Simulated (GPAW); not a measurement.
# LiCuSO (model structure): what the settings do to the optical spectrum, part 2 of 2

Aim: to see which settings the spectrum of LiCuSO (model structure) depends on. The structure is a model built here, which may or may not match a known phase. It was built so: 1 of the 2 O atoms of the cell replaced by S in the C2/m structure of LiCuO2. The cell given below was relaxed beforehand with the unnamed code.

GPAW 26.7.0; DFT, LDA, plane-wave PAW (GPAW data sets), scalar-relativistic, RPA, optical limit.

So far. Step 2 (Ground state): There are states at the Fermi level within the smearing, so the occupations stay smeared and the carriers get a Drude term. Step 5 (Fewer bands): The most distinct maxima of the Im ε (base run) lie at 0.72 and 6.12 eV, the highest at 0.716 eV.

### 8. Dielectric function on the coarser mesh, 6×6×4

The spectrum is a sum over the zone, so the mesh is the first thing to converge.

This step: DFT, LDA, plane-wave PAW (GPAW data sets), scalar-relativistic, RPA, optical limit (GPAW 26.7.0).

The input, df.py:

```python
from gpaw.response.df import DielectricFunction

df = DielectricFunction('full.gpw', frequencies={'type': 'nonlinear', 'domega0': 0.03, 'omega2': 8},
                        ecut=50,
                        eta=0.1,
                        nbands=28,
                        rate=0.03,
                        txt='df.txt')
for direction in ['x']:
    df.get_dielectric_function(xc='RPA', direction=direction, filename=f'df_{direction}.csv')
```

The run is started by

```sh
OMP_NUM_THREADS=1 python df.py
```

Numbers of over 12 decimals in the logs are rounded to 6 here.

Log:

```text
Using integrator: PointIntegrator
NonLinearFrequencyDescriptor(from 0.000 to 41.107 eV, 439 points)
Nonperiodic BCs:  [False False False]
Using integrator: PointIntegrator
NonLinearFrequencyDescriptor(from 0.000 to 41.107 eV, 439 points)
Nonperiodic BCs:  [False False False]
Using integrator: PointIntegrator

Calculating chi0 body with:
    Ground state adapter containing:
    Number of spins: 1
    Number of kpoints: 144
    Number of irreducible kpoints: 47
    Number of completely occupied states: 10
    Number of partially occupied states: 13

[...]
Integral kind: spectral function wings

Calculating drude chi0 with:
    Number of frequency points:439
    Plasma frequency decay rate: 0.03 eV

    Ground state adapter containing:
    Number of spins: 1
    Number of kpoints: 144
    Number of irreducible kpoints: 47
    Number of completely occupied states: 10
    Number of partially occupied states: 13

Symmetries of q_c:
    Direct symmetries (Uq -> q): 2
    Indirect symmetries (TUq -> q): 2
In total 4 allowed symmetries.

47 groups of equivalent kpoints. 67.361111% reduction.

Integral kind: intraband
Plasma frequency:
[[3.85+0.j  0.  -0.j  0.  -1.7j]
 [0.  -0.j  3.02-0.j  0.  +0.j ]
 [0.  -1.7j 0.  +0.j  2.38+0.j ]]
```

The sum runs over mesh points 0.43 Å⁻¹ apart with no interpolation, so peaks are partly noise of the mesh, and the Drude plasma energy, a sum over the Fermi surface, isn't converged.

The Im ε has structure finer than the step of the table below, so its rows give means over 0.5 eV, whole bins alone (the curve runs from 0.305 to 21.1 eV). Peaks (eV: height): base run 0.72: 25.3, 6.12: 4.77; dielectric function on the coarser mesh, 6×6×4 1.01: 16.7, 3.02: 5.54, 6.49: 5.33.

The runs together. Im ε against photon energy; means over each step:

```
photon energy (eV)  base run  dielectric function on the coarser mesh, 6×6×4
               1.0      16.2                                            15.4
               1.5      5.71                                            6.46
               2.0      2.89                                            3.07
               2.5      2.15                                            2.30
               3.0      2.74                                            3.97
               3.5      2.59                                            2.44
               4.0      1.45                                            1.64
               4.5      1.42                                            1.54
               5.0      1.70                                            1.89
               5.5      3.07                                            3.49
               6.0      4.20                                            3.76
               6.5      4.11                                            4.34
               7.0      4.45                                            3.44
               7.5      4.29                                            4.36
               8.0      3.74                                            3.20
               8.5      2.93                                            2.72
               9.0      3.05                                            3.17
               9.5      2.93                                            3.13
              10.0      2.68                                            2.69
              10.5      2.52                                            2.39
              11.0      2.53                                            2.45
              11.5      2.41                                            2.42
              12.0      2.19                                            2.16
              12.5      1.94                                            1.98
              13.0      1.65                                            1.71
              13.5      1.41                                            1.40
              14.0      1.44                                            1.31
              14.5      1.47                                            1.41
              15.0      1.59                                            1.59
              15.5      1.58                                            1.59
              16.0      1.47                                            1.42
              16.5      1.25                                            1.23
              17.0      1.14                                            1.17
              17.5      1.06                                            1.02
              18.0     0.960                                            1.03
              18.5     0.839                                           0.772
              19.0     0.811                                           0.817
              19.5     0.731                                           0.791
              20.0     0.683                                           0.655
              20.5     0.619                                           0.636
```

### 9. Outcome

In words: The carriers' damping of 0.03 eV is typed, not computed; it shapes the response at the lowest energies. The run has no spin polarisation; magnetic order or correlation, untested here, could change the spectrum. The curves end at 21 eV, about where the summed bands run out. In this version of GPAW the matrix elements of the optical limit are incomplete, which can lower ε − 1 by up to a tenth where first-row anions or d states rule, and shift it by more in d metals. GPAW's carrier term has the form −ωp²/(ω + i·rate)², which damps like twice the rate and fails at low energy, so the curves leave the lowest energies out. In the base run the sum runs over mesh points 0.19 Å⁻¹ apart with no interpolation, so peaks are partly noise of the mesh, and the Drude plasma energy, a sum over the Fermi surface, isn't converged.

[Machine, clock and banner lines and Python warnings are left out of the logs.]

[Logs are printed without paths, hosts, clocks, repeated set-up lines and the standing remarks that a program may print on its own settings, such as how far it seeks lower states.]

[Hosts, paths, dates, database ids (printed as entryN), source tags and the programs' standing remarks are cut or masked in the printed files.]
